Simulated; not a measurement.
# Optical response of ZnInGaO4, part 2 of 2

Aim: the dielectric function of ZnInGaO4, and the optical constants that follow from it.

DFT, PBE, plane-wave PAW, default files, scalar-relativistic, independent-particle optical response without local fields.

So far. Step 2 (Ground state and bands): There is a gap, 1.07 eV on the path, so no carriers' term is needed. The cell is left with a pressure of -0.6 GPa and forces up to 0.07 eV/Å, as it stands unrelaxed at this level.

## 3. Spectrum

The spectrum is a sum over vertical transitions between filled and empty bands at the fixed density, so many empty bands are needed.

This step: DFT, PBE, plane-wave PAW, default files, scalar-relativistic, independent-particle optical response without local fields.

The input, input.yaml:

```yaml
crystal:
  lattice:
    - [1.6803268679, 0.9701371695, 8.713405462]
    - [-1.6803268679, 0.9701371695, 8.713405462]
    - [0.0, -1.940274339, 8.713405462]
  atoms:
    - { symbol: In, position: [0.002768, 0.002768, 0.002768] }
    - { symbol: Ga, position: [0.787034, 0.787034, 0.787034] }
    - { symbol: Zn, position: [0.218382, 0.218382, 0.218382] }
    - { symbol: O, position: [0.863599, 0.863599, 0.863599] }
    - { symbol: O, position: [0.121717, 0.121717, 0.121717] }
    - { symbol: O, position: [0.711358, 0.711358, 0.711358] }
    - { symbol: O, position: [0.295143, 0.295143, 0.295143] }
kpoints:
  mp_grid: { grid: [8, 8, 8] }
scf:
  occupations: { method: fixed }
hamiltonian:
  xc: pbe
  pseudopotentials: { kind: paw }
output:
  optics:
    e_range: [0, 14]
    de: 0.05
    sigma: 0.1
    nscf_kmesh: { grid: [8, 8, 8] }
    bands: { spectra_wanted_up_to: 14 }
```

Command:

```
> dft run input.yaml --threads 4 --pin off --max-ram 8192MiB --backend cpu --events-out ev --progress --plain --runs-dir out
```

Numbers of over 12 decimals in the logs are rounded to 6 here.

What it wrote:

```text
[...]
Crystal: 7 atoms, lattice volume = 85.225 Å³
Basis set: ecut = 420 eV, 1667 PW (Γ), FFT grids on a1−a3, a2−a3, a3
Bands: 38, of which v1, the nominal top of the filled ones, is band 31 counted from 1 (30 counted from 0)
Symmetry: 6 space group operations
[...]
k-points: 65 of 512 (time reversal used)
[...]
SCF iter   1: F=—  HF=-14971.080863 eV  |F-HF|=—  |Δ(HF+E_count)|=         —  Δρ=1.98e-3  dr2=7.64e-3  ethr=1.77e-3  ⟨swp⟩=5.0  Hψ=8047  notcnv=0  defer=325
[...]
SCF iter  14: F=-14971.080472 eV  HF=-14971.080472 eV  |F-HF|=3.64e-12  |Δ(HF+E_count)|=  1.82e-12  Δρ=4.79e-8  dr2=1.39e-12  ethr=1.00e-12  ⟨swp⟩=8.3  Hψ=7776  notcnv=0
SCF 1 converged in 14 iterations: F = -14971.080472 eV  dr2 = 1.39e-12
[...]
NSCF: frozen V_eff on 65 k-points
[...]
output.optics: what the bands over the 61 summed would add to eps1, eps2 and the energy-loss function is held between a lower and an upper bound (7 Lanczos steps). eps1, eps2 and their loss function (loss_summed_bands) are given on every row as the summed bands alone make them. Along an axis, on a row where the two bounds hold the loss function to about 1 % of the greater of itself and 0.5 % of |1/eps|, its cell (loss_completed) is given, with the completed eps1 and eps2 that it is formed of (a cell that is left empty reads nan in the table and null in the record). The two bounds hold it so along every axis on all 281 rows up to 14.000 eV. [rest of the remark cut]
SCF converged after 14 iterations
Free energy (F): -14971.080472 eV
[...]
Internal energy: -14971.080472 eV  (E = F + TS)
E sigma→0 (E₀):  -14971.080472 eV
Fermi energy:    7.823402 eV
[...]
--- Band table (eV; the first three rows and the last of 65) ---
  k-point 0: bands = [... 27 lower, 7.0625, 7.3052, 7.8234, 7.8234, 8.8891, 12.0204, 12.6929, 13.5841, ... 3 higher]
  k-point 1: bands = [... 27 lower, 7.0831, 7.1704, 7.5385, 7.7029, 9.8903, 12.2588, 13.0103, 14.1302, ... 3 higher]
  k-point 2: bands = [... 27 lower, 7.0231, 7.0606, 7.3793, 7.4433, 11.4608, 12.7612, 13.6049, 15.1874, ... 3 higher]
  k-point 64: bands = [... 27 lower, 7.0370, 7.0370, 7.8213, 7.8213, 10.2728, 10.6376, 12.9578, 13.8568, ... 3 higher]
```

Elapsed: 1.7 min, on 4 threads of Intel Xeon at 2.50GHz (Skylake/Cascade Lake), shared host; peak memory 1.6 GiB; 6.5 min of CPU time.

Numbers from this step:

| Item | Value |
| --- | --- |
| electronic dielectric constant ε∞, mean over x, y and z (by symmetry where fewer were run) | 4.824 |
| absorption onset, first axis (α over 10⁴ cm⁻¹, or the direct gap if that lies higher) | 1.174 eV |
| main peak of Im epsilon, first axis | 8.633 eV |
| photocurrent from vertical transitions in a film 500 nm thick on a perfect mirror (two passes), AM1.5G, no front reflection, all carriers collected | 38.42 mA/cm² |
| least direct gap on the mesh | 1.066 eV |
| bands summed | 61 |
| spectra valid up to | 25.19 eV |
| program's estimate of the k-sum error in Im epsilon | 0.2 % |
| electrons in the f-sum | 24.44 |

The Im ε has structure finer than the step of the table below, so its rows give means over 0.5 eV, whole bins alone (the curve runs from 0 to 14 eV). Peaks (eV: height): E ∥ x or y 6.95: 4.18, 8.65: 5.39, 11.65: 3.77; E ∥ z 5.45: 2.86, 7.60: 3.59, 9.25: 3.68, 9.90: 3.28, 11.30: 4.07, 12.85: 3.96, 13.55: 3.81.

The Im ε by photon energy; means over each step:

| photon energy (eV) | E ∥ x or y | E ∥ z |
| --- | --- | --- |
| 0.5 | 0 | 0 |
| 1.0 | 0.144 | 0.00695 |
| 1.5 | 0.552 | 0.354 |
| 2.0 | 0.579 | 1.41 |
| 2.5 | 0.858 | 1.66 |
| 3.0 | 1.31 | 1.72 |
| 3.5 | 1.72 | 1.71 |
| 4.0 | 1.81 | 1.75 |
| 4.5 | 1.87 | 1.93 |
| 5.0 | 2.16 | 2.17 |
| 5.5 | 2.52 | 2.69 |
| 6.0 | 2.39 | 2.44 |
| 6.5 | 2.84 | 2.74 |
| 7.0 | 3.84 | 3.02 |
| 7.5 | 3.67 | 3.37 |
| 8.0 | 3.65 | 3.23 |
| 8.5 | 4.62 | 2.65 |
| 9.0 | 4.10 | 3.16 |
| 9.5 | 3.73 | 3.16 |
| 10.0 | 3.18 | 2.81 |
| 10.5 | 3.25 | 2.76 |
| 11.0 | 3.27 | 3.27 |
| 11.5 | 3.65 | 3.64 |
| 12.0 | 3.21 | 3.34 |
| 12.5 | 3.12 | 3.27 |
| 13.0 | 3.18 | 3.40 |
| 13.5 | 2.83 | 3.52 |

Re ε against photon energy:

| photon energy (eV) | E ∥ x or y | E ∥ z |
| --- | --- | --- |
| 0.0 | 4.81 | 4.86 |
| 0.5 | 4.87 | 4.91 |
| 1.0 | 5.20 | 5.11 |
| 1.5 | 5.04 | 5.79 |
| 2.0 | 5.05 | 5.51 |
| 2.5 | 5.34 | 4.99 |
| 3.0 | 5.28 | 4.66 |
| 3.5 | 5.12 | 4.47 |
| 4.0 | 4.74 | 4.50 |
| 4.5 | 4.72 | 4.46 |
| 5.0 | 4.86 | 4.46 |
| 5.5 | 4.56 | 4.08 |
| 6.0 | 4.45 | 3.92 |
| 6.5 | 4.91 | 3.89 |
| 7.0 | 3.86 | 3.62 |
| 7.5 | 3.69 | 3.48 |
| 8.0 | 3.44 | 2.46 |
| 8.5 | 3.78 | 2.93 |
| 9.0 | 1.83 | 3.18 |
| 9.5 | 1.27 | 1.88 |
| 10.0 | 1.31 | 1.55 |
| 10.5 | 1.70 | 2.65 |
| 11.0 | 1.75 | 2.63 |
| 11.5 | 1.29 | 1.40 |
| 12.0 | 0.739 | 1.50 |
| 12.5 | 0.655 | 1.27 |
| 13.0 | 0.574 | 0.273 |
| 13.5 | 0.170 | 0.569 |
| 14.0 | 0.164 | -0.364 |

The loss function −Im 1/ε at q → 0 has structure finer than the step of the table below, so its rows give means over 0.5 eV, whole bins alone (the curve runs from 0 to 14 eV). Peaks (eV: height): E ∥ x or y 13.75: 0.402; E ∥ z 8.20: 0.217, 10.10: 0.298, 13.05: 0.327.

The loss function −Im 1/ε at q → 0 by energy loss; means over each step:

| energy loss (eV) | E ∥ x or y | E ∥ z |
| --- | --- | --- |
| 0.5 | 0 | 0 |
| 1.0 | 0.00517 | 2.5e-4 |
| 1.5 | 0.0213 | 0.00992 |
| 2.0 | 0.0223 | 0.0436 |
| 2.5 | 0.0297 | 0.0601 |
| 3.0 | 0.0443 | 0.0699 |
| 3.5 | 0.0600 | 0.0744 |
| 4.0 | 0.0703 | 0.0754 |
| 4.5 | 0.0722 | 0.0817 |
| 5.0 | 0.0774 | 0.0877 |
| 5.5 | 0.0945 | 0.111 |
| 6.0 | 0.0944 | 0.115 |
| 6.5 | 0.0895 | 0.120 |
| 7.0 | 0.123 | 0.136 |
| 7.5 | 0.139 | 0.149 |
| 8.0 | 0.145 | 0.194 |
| 8.5 | 0.141 | 0.183 |
| 9.0 | 0.203 | 0.170 |
| 9.5 | 0.233 | 0.219 |
| 10.0 | 0.258 | 0.247 |
| 10.5 | 0.242 | 0.195 |
| 11.0 | 0.245 | 0.192 |
| 11.5 | 0.243 | 0.234 |
| 12.0 | 0.297 | 0.256 |
| 12.5 | 0.304 | 0.262 |
| 13.0 | 0.307 | 0.284 |
| 13.5 | 0.353 | 0.276 |

The reflectivity at normal incidence has structure finer than the step of the table below, so its rows give means over 0.25 eV, whole bins alone (the curve runs from 0 to 14 eV). Peaks (eV: height): E ∥ x or y 6.900: 21.3, 8.650: 25.6, 9.350: 22.4, 10.600: 18.2, 11.750: 22.5, 13.200: 23.7, 13.600: 24.4; E ∥ z 1.650: 18.0, 7.550: 18.5, 9.250: 18.8, 9.950: 17.3, 11.350: 21.2, 12.950: 24.5, 13.700: 28.3.

Table of reflectivity at normal incidence by photon energy; means over each step:

| photon energy (eV) | E ∥ x or y (%) | E ∥ z (%) |
| --- | --- | --- |
| 0.25 | 14.0 | 14.2 |
| 0.50 | 14.2 | 14.3 |
| 0.75 | 14.5 | 14.5 |
| 1.00 | 15.2 | 15.0 |
| 1.25 | 15.4 | 15.7 |
| 1.50 | 14.9 | 17.1 |
| 1.75 | 14.8 | 17.8 |
| 2.00 | 14.9 | 17.1 |
| 2.25 | 15.4 | 16.5 |
| 2.50 | 16.0 | 16.1 |
| 2.75 | 16.2 | 15.6 |
| 3.00 | 16.4 | 15.3 |
| 3.25 | 16.4 | 14.9 |
| 3.50 | 16.5 | 14.7 |
| 3.75 | 16.0 | 14.6 |
| 4.00 | 15.6 | 14.9 |
| 4.25 | 15.6 | 15.0 |
| 4.50 | 15.7 | 15.2 |
| 4.75 | 16.0 | 15.4 |
| 5.00 | 16.6 | 15.7 |
| 5.25 | 16.9 | 16.5 |
| 5.50 | 16.9 | 16.7 |
| 5.75 | 16.1 | 15.2 |
| 6.00 | 16.2 | 15.0 |
| 6.25 | 16.9 | 16.0 |
| 6.50 | 18.2 | 16.0 |
| 6.75 | 20.2 | 16.7 |
| 7.00 | 20.4 | 16.6 |
| 7.25 | 18.6 | 16.7 |
| 7.50 | 19.4 | 18.1 |
| 7.75 | 18.6 | 17.7 |
| 8.00 | 18.9 | 17.0 |
| 8.25 | 19.4 | 14.3 |
| 8.50 | 22.8 | 14.0 |
| 8.75 | 24.6 | 15.0 |
| 9.00 | 20.5 | 16.4 |
| 9.25 | 21.4 | 18.6 |
| 9.50 | 20.3 | 16.2 |
| 9.75 | 18.8 | 15.9 |
| 10.00 | 17.9 | 16.0 |
| 10.25 | 16.2 | 11.8 |
| 10.50 | 17.9 | 14.9 |
| 10.75 | 17.4 | 15.7 |
| 11.00 | 17.8 | 16.5 |
| 11.25 | 18.7 | 20.0 |
| 11.50 | 20.7 | 19.9 |
| 11.75 | 22.0 | 18.2 |
| 12.00 | 20.3 | 19.1 |
| 12.25 | 19.3 | 18.5 |
| 12.50 | 20.3 | 18.3 |
| 12.75 | 20.0 | 20.8 |
| 13.00 | 21.6 | 22.4 |
| 13.25 | 22.8 | 19.8 |
| 13.50 | 22.8 | 23.8 |
| 13.75 | 21.4 | 27.7 |

The refractive index n and extinction k by photon energy:

| photon energy (eV) | n, E ∥ x or y | k, E ∥ x or y | n, E ∥ z | k, E ∥ z |
| --- | --- | --- | --- | --- |
| 0.0 | 2.19 | 0 | 2.20 | 0 |
| 0.5 | 2.21 | 0 | 2.22 | 0 |
| 1.0 | 2.28 | 0.0108 | 2.26 | 2.4e-4 |
| 1.5 | 2.25 | 0.125 | 2.41 | 0.0385 |
| 2.0 | 2.25 | 0.128 | 2.37 | 0.305 |
| 2.5 | 2.32 | 0.191 | 2.26 | 0.368 |
| 3.0 | 2.32 | 0.286 | 2.19 | 0.394 |
| 3.5 | 2.29 | 0.376 | 2.15 | 0.399 |
| 4.0 | 2.21 | 0.406 | 2.16 | 0.404 |
| 4.5 | 2.21 | 0.421 | 2.16 | 0.447 |
| 5.0 | 2.26 | 0.478 | 2.17 | 0.497 |
| 5.5 | 2.21 | 0.576 | 2.13 | 0.670 |
| 6.0 | 2.18 | 0.540 | 2.06 | 0.570 |
| 6.5 | 2.29 | 0.595 | 2.07 | 0.637 |
| 7.0 | 2.18 | 0.940 | 2.04 | 0.736 |
| 7.5 | 2.12 | 0.907 | 2.05 | 0.855 |
| 8.0 | 2.06 | 0.894 | 1.82 | 0.916 |
| 8.5 | 2.21 | 1.06 | 1.85 | 0.692 |
| 9.0 | 1.74 | 1.09 | 1.95 | 0.786 |
| 9.5 | 1.59 | 1.12 | 1.65 | 0.918 |
| 10.0 | 1.54 | 1.04 | 1.58 | 0.971 |
| 10.5 | 1.65 | 1.02 | 1.81 | 0.790 |
| 11.0 | 1.66 | 1.01 | 1.83 | 0.856 |
| 11.5 | 1.61 | 1.14 | 1.62 | 1.10 |
| 12.0 | 1.41 | 1.12 | 1.63 | 1.08 |
| 12.5 | 1.40 | 1.14 | 1.54 | 1.05 |
| 13.0 | 1.39 | 1.17 | 1.33 | 1.22 |
| 13.5 | 1.26 | 1.20 | 1.48 | 1.27 |
| 14.0 | 1.25 | 1.19 | 1.05 | 1.21 |

From ε follow the optical constants at some laser and lamp lines:

| wavelength (nm) | n xy | k xy | R (%) xy | 1/α xy | n z | k z | R (%) z | 1/α z |
| --- | --- | --- | --- | --- | --- | --- | --- | --- |
| 1550 | 2.23 | 0.000 | 14.5 | over 1 mm | 2.24 | 0.000 | 14.6 | over 1 mm |
| 633 | 2.25 | 0.127 | 14.9 | 396 nm | 2.38 | 0.295 | 17.3 | 171 nm |
| 532 | 2.30 | 0.143 | 15.7 | 295 nm | 2.29 | 0.352 | 16.4 | 120 nm |
| 405 | 2.31 | 0.296 | 16.4 | 109 nm | 2.19 | 0.396 | 15.2 | 81 nm |
| 365 | 2.30 | 0.353 | 16.5 | 82 nm | 2.16 | 0.398 | 14.8 | 73 nm |
| 308 | 2.21 | 0.406 | 15.6 | 60 nm | 2.16 | 0.407 | 14.9 | 60 nm |
| 248 | 2.26 | 0.478 | 16.7 | 41 nm | 2.17 | 0.497 | 15.7 | 40 nm |

Rows near the edge hang on the gap, which this functional as a rule makes too small, and phonon-assisted absorption is left out.

In reflection the computed colour is grey: x = 0.311, y = 0.328, luminous reflectivity 16 %.

Through 1 µm of it, D65 light comes out yellow, dark (x = 0.507, y = 0.463; 2 % transmitted). A larger true gap would move the edge to shorter wavelengths and change the colour.

The f-sum over the summed bands holds 24.4 of the cell's 62 electrons outside the frozen cores, 28 of which lie in bands more than 12 eV below the Fermi level, whose transitions come at higher energies. Up to 14 eV the strength has a mean oscillator energy of 7.8 eV, and these transitions give 82 % of ε∞ − 1 along x; the rest comes from higher ones.

## 4. Results

- gap on the path: 1.07 eV
- least direct gap on the path: 1.07 eV
- electronic dielectric constant ε∞, mean over x, y and z (by symmetry where fewer were run) (independent particles): 4.82
- absorption onset, first axis (α over 10⁴ cm⁻¹, or the direct gap if that lies higher): 1.17 eV
- main peak of Im epsilon, first axis: 8.63 eV
- photocurrent from vertical transitions in a film 500 nm thick on a perfect mirror (two passes), AM1.5G, no front reflection, all carriers collected: 38.4 mA/cm²

What this shows: At this level (PBE, independent particles) ZnInGaO4 has a mean ε∞ = 4.82 and n = 2.23 at 1550 nm (E ∥ x); absorption sets in near 1.2 eV, and Im ε peaks at 8.6 eV (E ∥ x). The gap on the path is direct, 1.07 eV. The absorption coefficient passes 10⁴ cm⁻¹ at 1.17 eV, in the infrared, so it absorbs across the visible. Distinct maxima of Im ε, read by a parabola through the highest points, lie at 6.95 eV (4.2), 7.53 eV (3.9), 8.63 eV (5.4) and 9.30 eV (4.2) for E ∥ x or y. The static values by axis are 4.81 (xy), 4.86 (z). The f-sum over the summed bands holds 24.4 of the cell's 62 electrons outside the frozen cores, 28 of which lie in bands more than 12 eV below the Fermi level, whose transitions come at higher energies. Up to 14 eV the strength has a mean oscillator energy of 7.8 eV, and these transitions give 82 % of ε∞ − 1 along x; the rest comes from higher ones. In reflection the computed colour is grey: x = 0.311, y = 0.328, luminous reflectivity 16 %. Through 1 µm of it, D65 light comes out yellow, dark (x = 0.507, y = 0.463; 2 % transmitted). A larger true gap would move the edge to shorter wavelengths and change the colour. Excitons and phonon-assisted transitions are missing, and so are local fields; PBE gaps are as a rule too small, which pulls the onset down and ε∞ up. In the base run ε includes the program's bounded estimate of what the bands above those summed add. Spin-orbit coupling is left out although heavy atoms are present.

[Logs are printed without paths, hosts, clocks, repeated set-up lines and the standing remarks that a program may print on its own settings, such as how far it seeks lower states.]

[Hosts, paths, dates, database ids (printed as entryN), source tags and the programs' standing remarks are cut or masked in the printed files.]
